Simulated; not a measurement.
**Second-order optical response of TeMoS (model structure)**

How strongly does TeMoS (model structure) double the frequency of light? The cell was made here by substitution or stacking, whether or not such a phase is known.

Method: DFT, PBE, plane-wave PAW, default files, scalar-relativistic, independent-particle optical response without local fields.

This is a report of a sequence of runs, with most program output left out.

## Step 1: The starting structure

The cell holds 3 atoms: 1 Te, 1 Mo and 1 S. Cell: a = 3.392 Å, b = 3.392 Å, c = 30.487 Å, α = 90.0°, β = 90.0°, γ = 120.0°. All Se replaced by Te in a single layer of MoSeS. Vacuum lies along c. The height across the vacuum is the one that the program set for its solve, not the one typed.

## Step 2: Relaxation

The structure was built or cut out here, so it is relaxed before any spectrum is computed.

This step: DFT, PBE, plane-wave PAW, default files, scalar-relativistic, relaxation.

The input, input.yaml:

```yaml
crystal:
  lattice:
    - [3.39153674, 0.0, 0.0]
    - [-1.69576837, 2.93715698, 0.0]
    - [0.0, 0.0, 19.20653151]
  atoms:
    - { symbol: Te, position: [0.66666667, 0.33333333, 0.41295691] }
    - { symbol: Mo, position: [0.0, 0.0, 0.50465581] }
    - { symbol: S, position: [0.66666667, 0.33333333, 0.58704309] }
  periodic: [true, true, false]
kpoints:
  mp_grid: { grid: [9, 9, 1] }
scf:
  occupations: { method: fermi_dirac, width: 0.05 }
hamiltonian:
  xc: pbe
  pseudopotentials: { kind: paw }
output:
  forces: true
  stress: true
relax:
  f_tol: 0.02
  max_steps: 50
  cell: {}
```

Launch:

```bash
$ dft run input.yaml --threads 4 --pin off --max-ram 8192MiB --backend cpu --events-out ev --progress --plain --runs-dir out
```

Elapsed: 8.3 s, on 4 threads of Intel Xeon 6975P-C (Granite Rapids), shared host; peak memory 0.66 GiB; 29 s of CPU time.

With the open boundary the program solves in a cell lengthened to 30.5 Å along the normal; volumes below are of that cell.

The steps of the relaxation:

| step | energy less that of the first step (eV) | largest force component (eV/Å) | volume (Å³) |
| --- | --- | --- | --- |
| 1 | 0.0000 | 3.0417 | 303.70 |
| 2 | 0.0729 | 2.2557 | 301.87 |
| 3 | -0.1860 | 0.2690 | 303.42 |
| 4 | -0.1915 | 0.0819 | 299.04 |
| 5 | -0.1918 | 0.0263 | 299.31 |
| 6 | -0.1919 | 0.0005 | 299.35 |
| 7* | -0.1917 | 0.0005 | 299.35 |

Relaxation steps marked * repeat the geometry before them on a plane-wave basis chosen anew for their cell, so energy and pressure can jump there. Relaxation step 2 was tried and not accepted.

The run keeps the 6 symmetry operations that it works with, so distortions that break them were not tested.

| cell as run | before | after | change |
| --- | --- | --- | --- |
| a (Å) | 3.392 | 3.367 | -0.7 % |
| b (Å) | 3.392 | 3.367 | -0.7 % |

The atoms that moved most (Å, along periodic axes as changes of fractional coordinates times the final cell, across vacuum about the mean position):

| atom | dx | dy | dz | length |
| --- | --- | --- | --- | --- |
| Mo2 | 0.000 | 0.000 | 0.084 | 0.084 |
| Te1 | 0.000 | 0.000 | -0.058 | 0.058 |
| S3 | 0.000 | 0.000 | -0.026 | 0.026 |

The relaxed structure:

```cif
data_structure
_symmetry_space_group_name_H-M 'P 1'
_symmetry_Int_Tables_number 1
_cell_length_a 3.3672
_cell_length_b 3.3672
_cell_length_c 30.4872
_cell_angle_alpha 90.000
_cell_angle_beta 90.000
_cell_angle_gamma 120.000
_cell_volume 299.35
loop_
_atom_site_label
_atom_site_type_symbol
_atom_site_fract_x
_atom_site_fract_y
_atom_site_fract_z
_atom_site_occupancy
Te1 Te 0.66667 0.33333 0.25825 1
Mo2 Mo 0.00000 0.00000 0.32069 1
S3 S 0.66667 0.33333 0.36897 1
```

The relaxation ends with a largest force component of 4.6e-4 eV/Å.

## Step 3: Ground state and bands

The self-consistent density comes first; it also tells whether there is a gap, which decides the occupations and the need for a Drude term.

This step: DFT, PBE, plane-wave PAW, default files, scalar-relativistic, ground state.

The input, input.yaml:

```yaml
crystal:
  lattice:
    - [3.367173944, 0.0, 0.0]
    - [-1.683586972, 2.9160581745, 0.0]
    - [0.0, 0.0, 30.4871834033]
  atoms:
    - { symbol: Te, position: [0.6666666667, 0.3333333333, 0.258246725] }
    - { symbol: Mo, position: [0.0, 0.0, 0.3206928729] }
    - { symbol: S, position: [0.6666666667, 0.3333333333, 0.3689741153] }
  periodic: [true, true, false]
kpoints:
  mp_grid: { grid: [9, 9, 1] }
  band_path:
    path:
      - [0.0, 0.0, 0.0]
      - [0.5, 0.0, 0.0]
      - [0.33333333, 0.33333333, 0.0]
      - [0.0, 0.0, 0.0]
    npoints: 20
scf:
  occupations: { method: fermi_dirac, width: 0.05 }
  n_extra_bands: 7
hamiltonian:
  xc: pbe
  pseudopotentials: { kind: paw }
output:
  forces: true
  stress: true
  populations: true
  write_bands: true
```

Elapsed: 3.7 s, on 4 threads; peak memory 0.75 GiB.

Numbers from this step:

| Item | Value |
| --- | --- |
| free energy | -12839.5697 eV |
| Fermi energy | -4.617 eV |
| gap by band count | 1.002 eV |
| electrons | 36 |
| symmetry operations | 6 |
| gap on the path | 1.002 eV |
| least direct gap on the path | 1.402 eV |

There is a gap, 1.00 eV on the path.

## Step 4: Spectrum

With the density converged, the vertical transitions are summed over the zone.

This step: DFT, PBE, plane-wave PAW, default files, scalar-relativistic, independent-particle optical response without local fields.

input.yaml, the sections that differ from step 3:

```yaml
kpoints:
  mp_grid: { grid: [9, 9, 1] }
scf:
  occupations: { method: fixed }
output:
  optics:
    e_range: [0, 15]
    de: 0.05
    sigma: 0.05
    nscf_kmesh: { grid: [18, 18, 1] }
    bands: { spectra_wanted_up_to: 15 }
# crystal, hamiltonian: as in step 3
```

Wall time 30 s (4 threads); peak memory 1.4 GiB.

This step gave:

```
static polarisability along x                         : 9.708 Å
onset (0.5 % absorbance, or the direct gap if higher) : 1.402 eV
strongest absorbance peak                             : 3.454 eV
peak absorbance                                       : 26.07 %
least direct gap on the mesh                          : 1.402 eV
bands summed                                          : 74
spectra valid up to                                   : 21.73 eV
program's estimate of the k-sum error in Im epsilon   : 0.14 %
electrons in the f-sum                                : 23.73
```

The absorbance of the free sheet, E ∥ x or y has structure finer than the step of the table below, so its rows give means over 0.25 eV, whole bins alone (the curve runs from 0 to 15 eV). Peaks (eV: height): 1.900: 16.9, 2.700: 23.8, 3.150: 24.5, 3.450: 26.1, 4.150: 20.0, 5.300: 18.8, 8.850: 14.8.

The absorbance of the free sheet, E ∥ x or y by photon energy; means over each step:

| photon energy (eV) | absorbance of the free sheet, E ∥ x or y (%) |
| --- | --- |
| 1.00 | 0 |
| 1.25 | 0.203 |
| 1.50 | 5.33 |
| 1.75 | 11.1 |
| 2.00 | 10.7 |
| 2.25 | 9.15 |
| 2.50 | 17.8 |
| 2.75 | 20.6 |
| 3.00 | 18.0 |
| 3.25 | 21.5 |
| 3.50 | 22.4 |
| 3.75 | 14.9 |
| 4.00 | 14.9 |
| 4.25 | 15.2 |
| 4.50 | 14.9 |
| 4.75 | 11.0 |
| 5.00 | 14.1 |
| 5.25 | 17.0 |
| 5.50 | 15.9 |
| 5.75 | 12.5 |
| 6.00 | 11.9 |
| 6.25 | 7.68 |
| 6.50 | 7.59 |
| 6.75 | 7.58 |
| 7.00 | 8.45 |
| 7.25 | 7.47 |
| 7.50 | 8.89 |
| 7.75 | 8.48 |
| 8.00 | 7.61 |
| 8.25 | 9.24 |
| 8.50 | 9.61 |
| 8.75 | 13.5 |
| 9.00 | 13.8 |
| 9.25 | 13.0 |
| 9.50 | 13.0 |
| 9.75 | 12.1 |
| 10.00 | 11.0 |
| 10.25 | 12.0 |
| 10.50 | 11.5 |
| 10.75 | 11.7 |
| 11.00 | 10.5 |
| 11.25 | 9.48 |
| 11.50 | 10.5 |
| 11.75 | 10.6 |
| 12.00 | 9.77 |
| 12.25 | 8.32 |
| 12.50 | 8.06 |
| 12.75 | 7.26 |
| 13.00 | 8.36 |
| 13.25 | 8.36 |
| 13.50 | 7.67 |
| 13.75 | 7.18 |
| 14.00 | 7.06 |
| 14.25 | 6.96 |
| 14.50 | 6.30 |
| 14.75 | 5.78 |

## Step 5: Second-order susceptibility

Perturbation theory gives the static χ(2) as a third derivative of the energy, with local fields and without empty bands; it vanishes with a centre of inversion.

This step: DFT, PBE, plane-wave PAW, default files, scalar-relativistic, static second-order response by perturbation theory.

Changes to input.yaml since step 4:

```diff
@@ -17,8 +17,3 @@
   pseudopotentials: { kind: paw }
-output:
-  optics:
-    e_range: [0, 15]
-    de: 0.05
-    sigma: 0.05
-    nscf_kmesh: { grid: [18, 18, 1] }
-    bands: { spectra_wanted_up_to: 15 }
+dielectric:
+  raman: true
```

Elapsed: 5.9 min, on 4 threads; peak memory 3 GiB; 21 min of CPU time.

This step gave:

```
largest chi(2) component at low energy : 48.00 nm pm/V
```

Static second-order susceptibility; symmetry ties some of these components together, cell value times cell height. Chi2, by row:

| component | χ(2) (nm·pm/V) |
| --- | --- |
| xxy | 48 |
| xxz | 7.61 |
| yyy | -48 |
| yyz | 7.61 |
| zzz | 0.24 |

## Step 6: What came out

| Property | Result |
| --- | --- |
| gap on the path | 1.00 eV |
| least direct gap on the path | 1.40 eV |
| static polarisability along x | 9.71 Å |
| onset (0.5 % absorbance, or the direct gap if higher) | 1.40 eV |
| strongest absorbance peak | 3.45 eV |
| peak absorbance | 26.1 % |
| largest chi(2) component at low energy (second-order susceptibility) | 48.0 nm pm/V |

The largest component at low energy is 48.0 nm pm/V. In the base spectrum excitons and phonon-assisted transitions are missing, and so are local fields; PBE gaps are as a rule too small, which pulls the onset down and the polarisability up. In the base run ε includes the program's bounded estimate of what the bands above those summed add. Spin-orbit coupling is left out although heavy atoms are present. In the base run the cell is 30.5 Å high, and the in-plane polarisability is (ε − 1) times that height over 4π; a run in another cell uses its own height.

[Logs are printed without paths, hosts, clocks, repeated set-up lines and the standing remarks that a program may print on its own settings, such as how far it seeks lower states.]

[Hosts, paths, dates, database ids (printed as entryN), source tags and the programs' standing remarks are cut or masked in the printed files.]
